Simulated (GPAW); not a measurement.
## Cost against accuracy in the optics of ZnS

Aim: to see which settings the spectrum of ZnS depends on, and what each costs. The cell comes from an older database entry, whose edges can differ from later determinations, mostly by under a per cent.

Calculated with GPAW 26.7.0; DFT, PBE, plane-wave PAW (GPAW data sets), scalar-relativistic, RPA, optical limit.

The database entry behind the starting cell differs from later determinations by our own check (about 0.1 % short), so it need not match the best structure at ambient conditions.

## (1) Starting point

The structure is cubic, space group F-43m (No. 216). The conventional cell has a = 5.404 Å, b = 5.404 Å, c = 5.404 Å, α = 90.00°, β = 90.00°, γ = 90.00°. Zn has 4 S at 2.34 Å nearest. S has 4 Zn at 2.34 Å nearest. Farther neighbours and most contacts between anions are not listed.

Structure file:

```
Zn S
1.0
     0.00000    2.70200    2.70200
     2.70200    0.00000    2.70200
     2.70200    2.70200    0.00000
Zn S
1 1
Direct
  0.75000 0.75000 0.75000
  0.00000 0.00000 0.00000
```

## (2) Dielectric function, RPA

Local fields let the induced charge screen the field inside the cell, which as a rule lowers ε, most along directions where the density is uneven.

The input, df.py:

```python
from gpaw.response.df import DielectricFunction

df = DielectricFunction('full.gpw', frequencies={'type': 'nonlinear', 'domega0': 0.03, 'omega2': 8},
                        ecut=50,
                        eta=0.15,
                        nbands=30,
                        txt='df.txt')
for direction in ['x']:
    df.get_dielectric_function(xc='RPA', direction=direction, filename=f'df_{direction}.csv')
```

Launch:

```sh
$ OMP_NUM_THREADS=1 python df.py
```

Numbers of over 12 decimals in the logs are rounded to 6 here.

The log of the run:

```text
Using integrator: PointIntegrator
NonLinearFrequencyDescriptor(from 0.000 to 47.611 eV, 459 points)
Nonperiodic BCs:  [False False False]
Using integrator: PointIntegrator
NonLinearFrequencyDescriptor(from 0.000 to 47.611 eV, 459 points)
Nonperiodic BCs:  [False False False]

Calculating chi0 body with:
    Ground state adapter containing:
    Number of spins: 1
    Number of kpoints: 1331
    Number of irreducible kpoints: 56
    Number of completely occupied states: 9
    Number of partially occupied states: 9

    Linear response parametrization:
    q_c: [0.0, 0.0, 0.0]
[...]
Calculating chi0 optical extensions with:
    Ground state adapter containing:
    Number of spins: 1
    Number of kpoints: 1331
    Number of irreducible kpoints: 56
    Number of completely occupied states: 9
    Number of partially occupied states: 9

    Linear response parametrization:
    Number of frequency points: 459
    Planewave cutoff: 50.0
    Number of bands: 30
    Number of planewaves: 27
    Broadening (eta): 0.15
Integrating chi0 head and wings.

Symmetries of q_c:
    Direct symmetries (Uq -> q): 24
    Indirect symmetries (TUq -> q): 24
In total 48 allowed symmetries.

56 groups of equivalent kpoints. 95.792637% reduction.

Integral kind: spectral function wings
```

The job ended after 4.9 s (1 thread of Intel Xeon Platinum 8375C at 2.90GHz (Ice Lake), shared host; peak memory 0.23 GiB).

This step gave:

```
electronic dielectric constant ε∞, mean over x, y and z (by symmetry where fewer were run) : 5.633
main peak of Im epsilon, first axis                                                        : 5.948 eV
```

Values under the direct gap are tails of Lorentzian lines. Table of Im ε, E ∥ x by photon energy; read off at these points:

```
photon energy (eV)  Im ε, E ∥ x
             0.000            0
             0.250       0.0127
             0.500       0.0262
             0.750       0.0412
             1.000       0.0592
             1.250       0.0827
             1.500        0.118
             1.750        0.193
             2.000        0.471
             2.250        0.516
             2.500        0.713
             2.750         1.63
             3.000         1.28
             3.250         1.68
             3.500         2.00
             3.750         2.51
             4.000         4.58
             4.068         4.71
             4.250         3.82
             4.500         5.45
             4.700         6.62
             4.750         6.44
             5.000         5.01
             5.250         4.97
             5.500         6.99
             5.750         8.22
             5.969         10.0
             6.000         9.83
             6.250         9.30
             6.500         9.49
             6.750         6.24
             7.000         4.61
             7.250         4.43
             7.500         5.73
             7.750         5.53
             7.966         6.30
             8.000         6.29
             8.250         5.02
             8.500         4.54
             8.750         4.49
             9.000         3.45
             9.250         3.31
             9.500         3.24
             9.750         2.56
            10.000         2.33
            10.250         2.22
            10.500         2.46
            10.750         2.40
            11.000         2.14
            11.250         1.86
            11.500         1.76
            11.750         1.54
            12.000         1.63
            12.250         1.72
            12.500         1.51
            12.750         1.35
            13.000         1.34
            13.250         1.34
            13.500        0.997
            13.750        0.993
```

## (3) Scissors of 0.4 eV

A scissors shift moves all empty bands up rigidly, as a cheap stand-in for the quasiparticle correction.

df.py: that of step 2 with these lines changed.

```diff
@@ -6,2 +6,3 @@
                         nbands=30,
+                        eshift=0.4,
                         txt='df.txt')
```

Launch:

```sh
$ OMP_NUM_THREADS=1 python df.py
```

The log of the run:

```text
Using integrator: PointIntegrator
NonLinearFrequencyDescriptor(from 0.000 to 47.611 eV, 459 points)
Nonperiodic BCs:  [False False False]
Using integrator: PointIntegrator
NonLinearFrequencyDescriptor(from 0.000 to 47.611 eV, 459 points)
Nonperiodic BCs:  [False False False]

Calculating chi0 body with:
    Ground state adapter containing:
    Number of spins: 1
    Number of kpoints: 1331
    Number of irreducible kpoints: 56
    Number of completely occupied states: 9
    Number of partially occupied states: 9

    Linear response parametrization:
    q_c: [0.0, 0.0, 0.0]
[...]
Calculating chi0 optical extensions with:
    Ground state adapter containing:
    Number of spins: 1
    Number of kpoints: 1331
    Number of irreducible kpoints: 56
    Number of completely occupied states: 9
    Number of partially occupied states: 9

    Linear response parametrization:
    Number of frequency points: 459
    Planewave cutoff: 50.0
    Number of bands: 30
    Number of planewaves: 27
    Broadening (eta): 0.15
Integrating chi0 head and wings.

Symmetries of q_c:
    Direct symmetries (Uq -> q): 24
    Indirect symmetries (TUq -> q): 24
In total 48 allowed symmetries.

56 groups of equivalent kpoints. 95.792637% reduction.

Integral kind: spectral function wings
```

It took 4.9 s on 1 thread; peak memory 0.23 GiB.

This step gave:

```
electronic dielectric constant ε∞, mean over x, y and z (by symmetry where fewer were run) : 5.342
main peak of Im epsilon, first axis                                                        : 6.346 eV
```

The Im ε has structure finer than the step of the table below, so its rows give means over 0.5 eV, whole bins alone (the curve runs from 0 to 14.0 eV). Peaks (eV: height): base run 4.70: 6.62, 5.97: 10.0, 7.97: 6.30; scissors of 0.4 eV 5.08: 6.66, 6.33: 10.1, 8.39: 6.35.

The runs together. Table of Im ε by photon energy; means over each step:

| photon energy (eV) | base run | scissors of 0.4 eV |
| --- | --- | --- |
| 0.5 | 0.0264 | 0.0199 |
| 1.0 | 0.0601 | 0.0434 |
| 1.5 | 0.125 | 0.0776 |
| 2.0 | 0.438 | 0.158 |
| 2.5 | 0.891 | 0.500 |
| 3.0 | 1.40 | 1.09 |
| 3.5 | 2.06 | 1.46 |
| 4.0 | 3.95 | 2.27 |
| 4.5 | 5.33 | 4.16 |
| 5.0 | 5.26 | 5.77 |
| 5.5 | 6.81 | 5.13 |
| 6.0 | 9.34 | 7.49 |
| 6.5 | 8.75 | 9.51 |
| 7.0 | 4.87 | 8.02 |
| 7.5 | 5.37 | 4.64 |
| 8.0 | 5.77 | 5.58 |
| 8.5 | 4.64 | 5.66 |
| 9.0 | 3.70 | 4.53 |
| 9.5 | 3.11 | 3.51 |
| 10.0 | 2.34 | 2.95 |
| 10.5 | 2.40 | 2.30 |
| 11.0 | 2.14 | 2.43 |
| 11.5 | 1.72 | 2.04 |
| 12.0 | 1.62 | 1.67 |
| 12.5 | 1.53 | 1.66 |
| 13.0 | 1.36 | 1.47 |
| 13.5 | 1.07 | 1.34 |

ε∞ goes from 5.63 to 5.34 and the main peak goes from 5.95 to 6.35 eV, at about the same cost.

## (4) Scissors of 0.8 eV

The gap is opened by hand; the transitions move up and the static response falls.

df.py: that of step 3 with these lines changed.

```diff
@@ -6,3 +6,3 @@
                         nbands=30,
-                        eshift=0.4,
+                        eshift=0.8,
                         txt='df.txt')
```

Launch:

```sh
$ OMP_NUM_THREADS=1 python df.py
```

The log of the run:

```text
Using integrator: PointIntegrator
NonLinearFrequencyDescriptor(from 0.000 to 47.611 eV, 459 points)
Nonperiodic BCs:  [False False False]
Using integrator: PointIntegrator
NonLinearFrequencyDescriptor(from 0.000 to 47.611 eV, 459 points)
Nonperiodic BCs:  [False False False]

Calculating chi0 body with:
    Ground state adapter containing:
    Number of spins: 1
    Number of kpoints: 1331
    Number of irreducible kpoints: 56
    Number of completely occupied states: 9
    Number of partially occupied states: 9

    Linear response parametrization:
    q_c: [0.0, 0.0, 0.0]
[...]
Calculating chi0 optical extensions with:
    Ground state adapter containing:
    Number of spins: 1
    Number of kpoints: 1331
    Number of irreducible kpoints: 56
    Number of completely occupied states: 9
    Number of partially occupied states: 9

    Linear response parametrization:
    Number of frequency points: 459
    Planewave cutoff: 50.0
    Number of bands: 30
    Number of planewaves: 27
    Broadening (eta): 0.15
Integrating chi0 head and wings.

Symmetries of q_c:
    Direct symmetries (Uq -> q): 24
    Indirect symmetries (TUq -> q): 24
In total 48 allowed symmetries.

56 groups of equivalent kpoints. 95.792637% reduction.

Integral kind: spectral function wings
```

Elapsed: 4.8 s, on 1 thread; peak memory 0.23 GiB.

Numbers from this step:

| Item | Value |
| --- | --- |
| electronic dielectric constant ε∞, mean over x, y and z (by symmetry where fewer were run) | 5.091 |
| main peak of Im epsilon, first axis | 6.751 eV |

The Im ε has structure finer than the step of the table below, so its rows give means over 0.25 eV, whole bins alone (the curve runs from 0 to 14.0 eV). Peaks (eV: height): base run 4.700: 6.62, 5.969: 10.0, 7.966: 6.30; scissors of 0.8 eV 5.466: 6.63, 6.765: 10.1, 8.767: 6.33.

The runs together. Table of Im ε by photon energy; means over each step:

```
photon energy (eV)  base run  scissors of 0.8 eV
              0.25    0.0128             0.00765
              0.50    0.0263              0.0155
              0.75    0.0413              0.0239
              1.00    0.0594              0.0331
              1.25    0.0832              0.0434
              1.50     0.120              0.0557
              1.75     0.199              0.0711
              2.00     0.471              0.0918
              2.25     0.540               0.123
              2.50     0.772               0.187
              2.75      1.48               0.408
              3.00      1.31               0.574
              3.25      1.66               0.658
              3.50      2.03                1.44
              3.75      2.66                1.29
              4.00      4.35                1.59
              4.25      4.03                1.94
              4.50      5.43                2.49
              4.75      6.23                4.08
              5.00      5.09                4.16
              5.25      5.19                4.97
              5.50      6.93                6.40
              5.75      8.38                5.22
              6.00      9.67                5.05
              6.25      9.36                6.62
              6.50      9.22                8.05
              6.75      6.37                9.68
              7.00      4.68                9.29
              7.25      4.53                9.55
              7.50      5.60                6.93
              7.75      5.64                4.91
              8.00      6.08                4.47
              8.25      5.12                5.41
              8.50      4.58                5.66
              8.75      4.38                6.10
              9.00      3.56                5.32
              9.25      3.34                4.72
              9.50      3.20                4.44
              9.75      2.59                3.77
             10.00      2.32                3.37
             10.25      2.23                3.32
             10.50      2.44                2.70
             10.75      2.39                2.39
             11.00      2.14                2.25
             11.25      1.88                2.40
             11.50      1.74                2.46
             11.75      1.56                2.20
             12.00      1.62                1.96
             12.25      1.70                1.77
             12.50      1.52                1.62
             12.75      1.37                1.61
             13.00      1.35                1.70
             13.25      1.29                1.60
             13.50      1.03                1.39
             13.75      1.01                1.39
```

ε∞ goes from 5.63 to 5.09 and the main peak goes from 5.95 to 6.75 eV, at about the same cost.

## (5) Scissors of 1.2 eV

df.py: that of step 4 with these lines changed.

```diff
@@ -6,3 +6,3 @@
                         nbands=30,
-                        eshift=0.8,
+                        eshift=1.2,
                         txt='df.txt')
```

Launch:

```sh
$ OMP_NUM_THREADS=1 python df.py
```

The log of the run:

```text
Using integrator: PointIntegrator
NonLinearFrequencyDescriptor(from 0.000 to 47.611 eV, 459 points)
Nonperiodic BCs:  [False False False]
Using integrator: PointIntegrator
NonLinearFrequencyDescriptor(from 0.000 to 47.611 eV, 459 points)
Nonperiodic BCs:  [False False False]

Calculating chi0 body with:
    Ground state adapter containing:
    Number of spins: 1
    Number of kpoints: 1331
    Number of irreducible kpoints: 56
    Number of completely occupied states: 9
    Number of partially occupied states: 9

    Linear response parametrization:
    q_c: [0.0, 0.0, 0.0]
[...]
Calculating chi0 optical extensions with:
    Ground state adapter containing:
    Number of spins: 1
    Number of kpoints: 1331
    Number of irreducible kpoints: 56
    Number of completely occupied states: 9
    Number of partially occupied states: 9

    Linear response parametrization:
    Number of frequency points: 459
    Planewave cutoff: 50.0
    Number of bands: 30
    Number of planewaves: 27
    Broadening (eta): 0.15
Integrating chi0 head and wings.

Symmetries of q_c:
    Direct symmetries (Uq -> q): 24
    Indirect symmetries (TUq -> q): 24
In total 48 allowed symmetries.

56 groups of equivalent kpoints. 95.792637% reduction.

Integral kind: spectral function wings
```

The job ended after 4.9 s (1 thread; peak memory 0.23 GiB).

This step gave:

* electronic dielectric constant ε∞, mean over x, y and z (by symmetry where fewer were run): 4.871
* main peak of Im epsilon, first axis: 7.151 eV

The Im ε has structure finer than the step of the table below, so its rows give means over 0.5 eV, whole bins alone (the curve runs from 0 to 14.0 eV). Peaks (eV: height): base run 4.70: 6.62, 5.97: 10.0, 7.97: 6.30; scissors of 1.2 eV 5.87: 6.64, 7.15: 10.1, 9.22: 6.35.

The runs together. The Im ε by photon energy; means over each step:

```
photon energy (eV)  base run  scissors of 1.2 eV
               0.5    0.0264              0.0125
               1.0    0.0601              0.0263
               1.5     0.125              0.0433
               2.0     0.438              0.0669
               2.5     0.891               0.109
               3.0      1.40               0.278
               3.5      2.06               0.603
               4.0      3.95                1.35
               4.5      5.33                1.73
               5.0      5.26                3.16
               5.5      6.81                4.50
               6.0      9.34                5.86
               6.5      8.75                5.73
               7.0      4.87                8.77
               7.5      5.37                9.46
               8.0      5.77                6.16
               8.5      4.64                4.88
               9.0      3.70                5.88
               9.5      3.11                5.12
              10.0      2.34                4.17
              10.5      2.40                3.37
              11.0      2.14                2.59
              11.5      1.72                2.32
              12.0      1.62                2.36
              12.5      1.53                1.89
              13.0      1.36                1.62
              13.5      1.07                1.67
```

ε∞ goes from 5.63 to 4.87 and the main peak goes from 5.95 to 7.15 eV, at about the same cost.

## (6) Scissors of 1.6 eV

df.py: that of step 5 with these lines changed.

```diff
@@ -6,3 +6,3 @@
                         nbands=30,
-                        eshift=1.2,
+                        eshift=1.6,
                         txt='df.txt')
```

Launch:

```sh
$ OMP_NUM_THREADS=1 python df.py
```

The log of the run:

```text
Using integrator: PointIntegrator
NonLinearFrequencyDescriptor(from 0.000 to 47.611 eV, 459 points)
Nonperiodic BCs:  [False False False]
Using integrator: PointIntegrator
NonLinearFrequencyDescriptor(from 0.000 to 47.611 eV, 459 points)
Nonperiodic BCs:  [False False False]

Calculating chi0 body with:
    Ground state adapter containing:
    Number of spins: 1
    Number of kpoints: 1331
    Number of irreducible kpoints: 56
    Number of completely occupied states: 9
    Number of partially occupied states: 9

    Linear response parametrization:
    q_c: [0.0, 0.0, 0.0]
[...]
Calculating chi0 optical extensions with:
    Ground state adapter containing:
    Number of spins: 1
    Number of kpoints: 1331
    Number of irreducible kpoints: 56
    Number of completely occupied states: 9
    Number of partially occupied states: 9

    Linear response parametrization:
    Number of frequency points: 459
    Planewave cutoff: 50.0
    Number of bands: 30
    Number of planewaves: 27
    Broadening (eta): 0.15
Integrating chi0 head and wings.

Symmetries of q_c:
    Direct symmetries (Uq -> q): 24
    Indirect symmetries (TUq -> q): 24
In total 48 allowed symmetries.

56 groups of equivalent kpoints. 95.792637% reduction.

Integral kind: spectral function wings
```

Wall time 4.8 s (1 thread); peak memory 0.23 GiB.

Read-outs, printed or worked out from the files:

| Item | Value |
| --- | --- |
| electronic dielectric constant ε∞, mean over x, y and z (by symmetry where fewer were run) | 4.676 |
| main peak of Im epsilon, first axis | 7.551 eV |

(Continued in part 2 of 2.)

[Machine, clock and banner lines and Python warnings are left out of the logs.]

[Logs are printed without paths, hosts, clocks, repeated set-up lines and the standing remarks that a program may print on its own settings, such as how far it seeks lower states.]

[Hosts, paths, dates, database ids (printed as entryN), source tags and the programs' standing remarks are cut or masked in the printed files.]
